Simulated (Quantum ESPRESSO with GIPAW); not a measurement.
**WO3: NMR parameters from first principles**

Wanted: NMR shieldings for each site of WO3.

Program: Quantum ESPRESSO with GIPAW 8.0dev (patched build). Level of theory: DFT, PBEsol, plane-wave PAW (pslibrary 1.0.0 recipes), scalar-relativistic, GIPAW; a patched development version of the program. Results are calculated unless marked as measured.

### Step 1. The starting structure

It takes space group Pm-3m (No. 221, cubic). Conventional cell: a = 3.806 Å, b = 3.806 Å, c = 3.806 Å, α = 90.00°, β = 90.00°, γ = 90.00°. Nearest to W lie 6 O at 1.90 Å. Nearest to O lie 2 W at 1.90 Å. Farther neighbours and most contacts between anions are not listed.

The cell is a computed entry of the Materials Project; it need not be the form that is stable at ambient conditions.

### Step 2. Ground state

The shielding is a linear response of the occupied states, which this run provides. It is converged far beyond what an energy needs, since the response uses the wavefunctions themselves. No empty states are asked for: the response is solved without them. The mesh has a spacing of 0.14 Å⁻¹ at most. The PAW files were made with ld1.x from the pslibrary 1.0.0 recipes, with GIPAW reconstruction switched on.

scf.in

```
&control
  calculation = 'scf'
  prefix = 'x'
  outdir = './tmp/'
  pseudo_dir = './'
/
&system
  ibrav = 0
  nat = 4
  ntyp = 2
  ecutwfc = 60
  ecutrho = 480
  nbnd = 16
/
&electrons
  conv_thr = 1.0d-10
  mixing_beta = 0.7
  electron_maxstep = 100
/
ATOMIC_SPECIES
  W 183.840 W.pbesol-spn-kjpaw_psl.1.0.0-gipaw.UPF
  O 15.999 O.pbesol-n-kjpaw_psl.1.0.0-gipaw.UPF
CELL_PARAMETERS angstrom
  3.80620475 0.00000000 0.00000000
  0.00000000 3.80620475 0.00000000
  0.00000000 0.00000000 3.80620475
ATOMIC_POSITIONS crystal
  W 0.00000000 0.00000000 0.00000000
  O 0.50000000 0.00000000 0.00000000
  O 0.00000000 0.50000000 0.00000000
  O 0.00000000 0.00000000 0.50000000
K_POINTS automatic
  12 12 12 1 1 1
```

The run is started by

```console
> mpirun -np 4 pw.x -nk 4 -in scf.in > scf.out
```

The log of the run:

```text
[...]
as large as its charge; the limit is 4.5
     Functions over the limit replaced by smooth ones with the moment of the charge, as mend_augmentation asks: 2
     This moves results (see INPUT_PW). Waves and levels in the save fit builds from 8.0dev_s219 on
     using ibrav=0 with symmetry is DISCOURAGED, use correct ibrav instead

     bravais-lattice index     =            0
     lattice parameter (alat)  =       7.1927  a.u.
     unit-cell volume          =     372.1115 (a.u.)^3
     number of atoms/cell      =            4
     number of atomic types    =            2
     number of electrons       =        32.00
     number of Kohn-Sham states=           16
     kinetic-energy cutoff     =      60.0000  Ry
     charge density cutoff     =     480.0000  Ry
     scf convergence threshold =      1.0E-10
     mixing beta               =       0.7000
     number of iterations used =            8  plain     mixing
     Exchange-correlation= SLA-PW-PSX-PSC
                           (   1   4  10   8   0   0   0)
[...]
W                14.00   183.84000     W ( 1.00)
     O                 6.00    15.99900     O ( 1.00)

     48 Sym. Ops., with inversion, found
[...]
number of k points=    56
[...]
Dense  grid:    66299 G-vectors     FFT dimensions: (  54,  54,  54)

     Smooth grid:    23439 G-vectors     FFT dimensions: (  36,  36,  36)

     Initial potential from superposition of free atoms

     starting charge      31.9995, renormalised to      32.0000
     Starting wfcs are   25 randomized atomic wfcs

     Self-consistent Calculation

     iteration #  1     ecut=    60.00 Ry     beta= 0.70
     Davidson diagonalization with overlap
     ethr =  1.00E-02,  avg # of iterations =  1.6

     total energy              =    -873.38705102 Ry
     estimated scf accuracy    <       1.85240687 Ry

     iteration #  2     ecut=    60.00 Ry     beta= 0.70
     Davidson diagonalization with overlap
     ethr =  5.79E-03,  avg # of iterations =  9.5

     total energy              =    -873.85318145 Ry
     estimated scf accuracy    <       4.45099634 Ry

     iteration #  3     ecut=    60.00 Ry     beta= 0.70
     Davidson diagonalization with overlap
     ethr =  5.79E-03,  avg # of iterations =  2.4

     total energy              =    -873.06577832 Ry
     estimated scf accuracy    <       1.50481009 Ry

[...]
c_bands:  2 eigenvalues not converged
[...]
c_bands:  1 eigenvalues not converged
     c_bands:  1 eigenvalues not converged
[...]
c_bands: 5 eigenvalues not converged on the other pools
[...]
c_bands: 2 eigenvalues not converged on the other pools
[...]
c_bands: 36 eigenvalues not converged on the other pools
[...]
c_bands: 2 eigenvalues not converged on the other pools
[...]
c_bands:  3 eigenvalues not converged
     c_bands:  3 eigenvalues not converged
     c_bands: 62 eigenvalues not converged on the other pools
[...]
total energy              =    -874.52172257 Ry
[...]
iteration # 55     ecut=    60.00 Ry     beta= 0.70
     Davidson diagonalization with overlap
     ethr =  3.49E-11,  avg # of iterations =  2.4

     total energy              =    -874.52172257 Ry
     estimated scf accuracy    <          4.2E-09 Ry

     iteration # 56     ecut=    60.00 Ry     beta= 0.70
     Davidson diagonalization with overlap
     ethr =  1.32E-11,  avg # of iterations =  6.3

     End of self-consistent calculation
     [one-electron energies left out]

!    total energy              =    -874.52172257 Ry
     total all-electron energy =    -32726.730743 Ry
     estimated scf accuracy    <          9.3E-11 Ry

     The total energy is the sum of the following terms:
     one-electron contribution =    -118.35554049 Ry
     hartree contribution      =      73.49205274 Ry
     xc contribution           =     -61.65200213 Ry
     ewald contribution        =    -144.13435746 Ry
     one-center paw contrib.   =    -623.87187523 Ry

     convergence has been achieved in  56 iterations
[...]
JOB DONE.
```

Elapsed: 81 s, on 4 MPI ranks of Arm Neoverse V2, shared host; peak memory 0.64 GiB; 5.4 min of CPU time.

It converged in 56 cycles to an estimated accuracy of 9e-11 Ry, on 56 irreducible k-points.

### Step 3. Shieldings

The job finds the current that a weak uniform field induces (applied as a long wave, q_gipaw) and the field that this current makes at each nucleus. On atoms with p or d valence electrons much of the paramagnetic part arises close to the nucleus, where the PAW partial waves rebuild the true states. pawproj makes the reconstruction use the PAW data sets' own projectors.

nmr.in

```
&inputgipaw
  job = 'nmr'
  prefix = 'x'
  tmp_dir = './tmp/'
  restart_mode = 'from_scratch'
  verbosity = 'low'
  q_gipaw = 0.01
  spline_ps = .true.
  conv_threshold = 1.0d-11
  use_nmr_macroscopic_shape = .false.
  pawproj(1) = .true.
  pawproj(2) = .true.
/
```

The run is started by

```console
> mpirun -np 4 gipaw.x -in nmr.in > nmr.out
```

The log of the run:

```text
[banner, memory and clock lines left out]
[a note of our patched build left out]

     Parallelizing q-star over 1 images

     IMPORTANT: XC functional enforced from input :
     Exchange-correlation= PBESOL
                           (   1   4  10   8   0   0   0)
     Any further DFT definition will be discarded
     Please, verify this is what you really want

     In W.pbesol-spn-kjpaw_psl.1.0.0-gipaw.UPF the largest augmentation function (projectors 4 and 5, L = 1) is 9.4 times
     as large as its charge; the limit is 4.5
     Functions over the limit replaced by smooth ones with the moment of the charge, as in the saved run: 2

[...]
alpha_pv=    149.6426 eV

     spline_ps is .false., expect some extrapolation errors

     q-space interpolation up to    72.00 Rydberg

     GIPAW job: nmr
     NMR macroscopic correction: no
[...]
Computing the magnetic susceptibility     isolve=0    ethr=  0.1000E-10
     Starting from scratch
     k-point #    1 of    56      pool #  1    cpu time:       0.7
[...]
End of magnetic susceptibility calculation

     f-sum rule (1st term):
           -33.3595          0.0000          0.0000
             0.0000        -33.3595          0.0000
             0.0000          0.0000        -33.3595

     f-sum rule (2nd term):
            -0.8145          0.0000          0.0000
             0.0000         -0.8145          0.0000
             0.0000          0.0000         -0.8145

     f-sum rule (should be   -34.1741):
           -34.1740          0.0000          0.0000
             0.0000        -34.1740          0.0000
             0.0000          0.0000        -34.1740

[... susceptibilities left out ...]
     Contributions to the NMR chemical shifts: -------------------------------

     Macroscopic shape contribution in ppm:                    0.00
             0.0000          0.0000          0.0000
             0.0000          0.0000          0.0000
             0.0000          0.0000          0.0000

     Core contribution in ppm:

     Atom  1  W   pos: (  0.000000  0.000000  0.000000)  core sigma:        9356.58
     Atom  2  O   pos: (  0.500000  0.000000  0.000000)  core sigma:         270.50
     Atom  3  O   pos: (  0.000000  0.500000  0.000000)  core sigma:         270.50
     Atom  4  O   pos: (  0.000000  0.000000  0.500000)  core sigma:         270.50

     Bare contribution in ppm:

     Atom  1  W   pos: (  0.000000  0.000000  0.000000)  bare sigma:         -46.17
[...]
Atom  2  O   pos: (  0.500000  0.000000  0.000000)  bare sigma:        -111.72
[...]
Atom  3  O   pos: (  0.000000  0.500000  0.000000)  bare sigma:        -111.72
[...]
Atom  4  O   pos: (  0.000000  0.000000  0.500000)  bare sigma:        -111.72
[...]
Diamagnetic contribution in ppm:

     Atom  1  W   pos: (  0.000000  0.000000  0.000000)  dia sigma:         -73.50
[...]
Atom  2  O   pos: (  0.500000  0.000000  0.000000)  dia sigma:          17.60
[...]
Atom  3  O   pos: (  0.000000  0.500000  0.000000)  dia sigma:          17.60
[...]
Atom  4  O   pos: (  0.000000  0.000000  0.500000)  dia sigma:          17.60
[...]
Paramagnetic contribution in ppm:

     Atom  1  W   pos: (  0.000000  0.000000  0.000000)  para sigma:      -12439.37
[...]
Atom  2  O   pos: (  0.500000  0.000000  0.000000)  para sigma:        -321.86
[...]
Atom  3  O   pos: (  0.000000  0.500000  0.000000)  para sigma:        -321.86
[...]
Atom  4  O   pos: (  0.000000  0.000000  0.500000)  para sigma:        -321.86
[...]
Paramagnetic US occ-occ contribution in ppm:

     Atom  1  W   pos: (  0.000000  0.000000  0.000000)  para_oo sigma:         -59.77
[...]
Atom  2  O   pos: (  0.500000  0.000000  0.000000)  para_oo sigma:           3.31
[...]
Atom  3  O   pos: (  0.000000  0.500000  0.000000)  para_oo sigma:           3.31
[...]
Atom  4  O   pos: (  0.000000  0.000000  0.500000)  para_oo sigma:           3.31
[...]
Paramagnetic US L_R Q_R contribution in ppm:

     Atom  1  W   pos: (  0.000000  0.000000  0.000000)  para_lq sigma:        4319.23
[...]
Atom  2  O   pos: (  0.500000  0.000000  0.000000)  para_lq sigma:        -224.88
[...]
Atom  3  O   pos: (  0.000000  0.500000  0.000000)  para_lq sigma:        -224.88
[...]
Atom  4  O   pos: (  0.000000  0.000000  0.500000)  para_lq sigma:        -224.88
[...]
Total NMR chemical shifts in ppm: ---------------------------------------
     (adopting the Simpson convention for anisotropy and asymmetry)-----------

     Atom  1  W   pos: (  0.000000  0.000000  0.000000)  Total sigma:        1057.00
          1056.9960         -0.0000         -0.0000
             0.0000       1056.9960         -0.0000
            -0.0000         -0.0000       1056.9960

     W       1    anisotropy:     -0.00    eta:    0.0000
[...]
Atom  2  O   pos: (  0.500000  0.000000  0.000000)  Total sigma:        -367.04
           -89.5138         -0.0000          0.0000
             0.0000       -505.7990         -0.0000
             0.0000         -0.0000       -505.7990

     O       2    anisotropy:    416.29    eta:    0.0000
[...]
Atom  3  O   pos: (  0.000000  0.500000  0.000000)  Total sigma:        -367.04
[... its tensor is left out ...]
     Atom  4  O   pos: (  0.000000  0.000000  0.500000)  Total sigma:        -367.04
[... its tensor is left out ...]
```

It took 6.2 min on 4 MPI ranks; peak memory 0.36 GiB.

The f-sum rule is met to 1.0e-4 of 34.2 (2.9e-4 %). Converged shieldings require that this miss be small, but a small miss does not prove them. This build smooths some augmentation functions of the files as it reads them, which, it says, moves results; by how much was not measured here.

From the symmetric part of each tensor, with principal values σ11 ≤ σ22 ≤ σ33: σ_iso is their mean, the span is σ33 − σ11 and the skew 3(σ_iso − σ22)/span. (gipaw.x prints an anisotropy in another convention.)

```
site  atom no.  atoms in cell  σ_iso (ppm)  span (ppm)  skew
   W         1              1         1057           0     -
   O         2              3       -367.0       416.3  1.00
```

The macroscopic shape term is switched off. For a spherical sample the valence susceptibility of this run would add about -4 ppm to every site, a rough estimate, since the susceptibility converges slowly and lacks part of the PAW terms. Differences within the crystal don't depend on it, but shieldings of different compounds can't be compared to better than a few ppm without it.

W sits on cubic site symmetry, where the tensor must be isotropic. An axis of order three or more runs through O, so two principal values coincide and the skew is ±1. In this run the largest span is that of O (site symmetry 4/mmm), with principal values -505.8, -505.8 and -89.5 ppm.

17O also has a quadrupolar coupling here. It is not given: on PAW files the efg job of this gipaw.x leaves out the augmentation charge of neighbouring atoms and can miss by tens of per cent.

### Step 4. From shieldings to shifts

Covalently bonded atoms count as neighbours within 1.18 times the sum of their radii. Otherwise a cation's neighbours lie within 1.2 times its shortest bond (1.3 for large cations, each anion's radius taken off where they differ), and an anion's are the cations that count it.

```
site  atom no.  atoms in cell  surroundings  bonds (Å)  σ_iso (ppm)
   W         1              1           WO6      1.903         1057
   O         2              3   bound to W2      1.903       -367.0
```

### Step 5. Cost against result

Each row names what was changed: another mesh tests the sampling of the zone; another functional shows how far the paramagnetic term hangs on the exchange-correlation form; another cutoff tests the basis.

Changes of σ_iso (ppm) against the run above (PBEsol, cutoffs 60 and 480 Ry, mesh 12×12×12, 30 min). Times are CPU times of pw.x and gipaw.x together, on 4 MPI ranks of Arm Neoverse V2, shared host; on a shared host they are rough.

```
                  run  CPU time  f-sum miss      W      O
        mesh 15×15×15    62 min      0.0012   +5.0   +3.4
                  PBE    30 min      3.0e-4  +71.5  +14.3
cutoffs 45 and 480 Ry    15 min      7.0e-4   +4.8   -0.8
```

The largest move is +71.5 ppm, on W, from PBE.

### Step 6. A bad input

One more run, with a slip of the kind that is easily made.

Changes to nmr.in since step 3:

```diff
@@ -6,3 +6,3 @@
   verbosity = 'low'
-  q_gipaw = 0.01
+  q_gipaw = 1.0d-05
   spline_ps = .true.
```

The log of the run:

```text
[banner, memory and clock lines left out]
[a note of our patched build left out]

     Parallelizing q-star over 1 images

     IMPORTANT: XC functional enforced from input :
     Exchange-correlation= PBESOL
                           (   1   4  10   8   0   0   0)
     Any further DFT definition will be discarded
     Please, verify this is what you really want

     In W.pbesol-spn-kjpaw_psl.1.0.0-gipaw.UPF the largest augmentation function (projectors 4 and 5, L = 1) is 9.4 times
     as large as its charge; the limit is 4.5
     Functions over the limit replaced by smooth ones with the moment of the charge, as in the saved run: 2

[...]
alpha_pv=    149.6426 eV

     spline_ps is .false., expect some extrapolation errors

     q-space interpolation up to    72.00 Rydberg

     GIPAW job: nmr
     NMR macroscopic correction: no
[...]
Computing the magnetic susceptibility     isolve=0    ethr=  0.1000E-10
     Starting from scratch
     k-point #    1 of    56      pool #  1    cpu time:       0.7
[...]
Paramagnetic US L_R Q_R contribution in ppm:

     Atom  1  W   pos: (  0.000000  0.000000  0.000000)  para_lq sigma:        4319.23
[...]
Atom  2  O   pos: (  0.500000  0.000000  0.000000)  para_lq sigma:        -224.88
[...]
Atom  3  O   pos: (  0.000000  0.500000  0.000000)  para_lq sigma:        -224.88
[...]
Atom  4  O   pos: (  0.000000  0.000000  0.500000)  para_lq sigma:        -224.88
[...]
Total NMR chemical shifts in ppm: ---------------------------------------
     (adopting the Simpson convention for anisotropy and asymmetry)-----------

     Atom  1  W   pos: (  0.000000  0.000000  0.000000)  Total sigma:        1003.77
[...]
W       1    anisotropy:     -0.00    eta:    0.0000
[...]
Atom  2  O   pos: (  0.500000  0.000000  0.000000)  Total sigma:        -373.10
[...]
O       2    anisotropy:    432.41    eta:    0.0000
[...]
Atom  3  O   pos: (  0.000000  0.500000  0.000000)  Total sigma:        -373.10
[...]
Atom  4  O   pos: (  0.000000  0.000000  0.500000)  Total sigma:        -373.10
[...]
```

The job ended after 5.9 min (4 MPI ranks; peak memory 0.36 GiB; 24 min of CPU time).

The run ends without an error, but the fault (a field wave vector far too short) moves σ_iso of W by -53.2 ppm (both without the shape term); the f-sum rule is missed by 2.0e-4 electrons. Its numbers are not to be used. The result is a difference divided by q, so numerical noise grows.

### Step 7. What came out

* 17O shielding without shape term: -367.0 ppm
* 183W shielding without shape term: 1057 ppm

What this shows: 17O has one site (bound to W2), with isotropic shielding -367.0 ppm (shape term left out). A shift needs a reference, δ = σ_ref − σ, fixed on measured compounds; for 17O of this kind at this level too few were at hand, or they scattered too widely about a line, so none is given. Going to mesh 15×15×15 changes no isotropic shielding by more than 5 ppm, a first measure of the error left in that respect. A higher cutoff was not carried through on these files. The cheaper run with cutoffs 45 and 480 Ry takes about 50 % of the time and is off by 0.81 ppm on O, and by 4.9 ppm at most. The largest change with the functional is 71.5 ppm in absolute shielding; part of that drops out once each functional has its own reference line. Spin-orbit coupling is missing, which matters for W and for the light atoms bound to such centres. The scalar-relativistic files are used with non-relativistic response operators, which weighs most on the heavy atoms' own shieldings. This build of gipaw.x prints that it is not audited and that its numbers are no references by themselves. It also reports spline_ps as false although the input sets it; why was not traced. pw.x warned of eigenvalues not converged in some cycles of 4 ground-state runs, which then met the threshold.

[Banner, clock, file and message-heading lines were taken out of the pw.x and gipaw.x logs.]

[Logs are printed without paths, hosts, clocks, repeated set-up lines and the standing remarks that a program may print on its own settings, such as how far it seeks lower states.]

[Hosts, paths, dates, database ids (printed as entryN), source tags and the programs' standing remarks are cut or masked in the printed files.]

[Where no reference line passes its bar on scatter, no shift is given, so a measured shift of this compound may stand uncompared.]
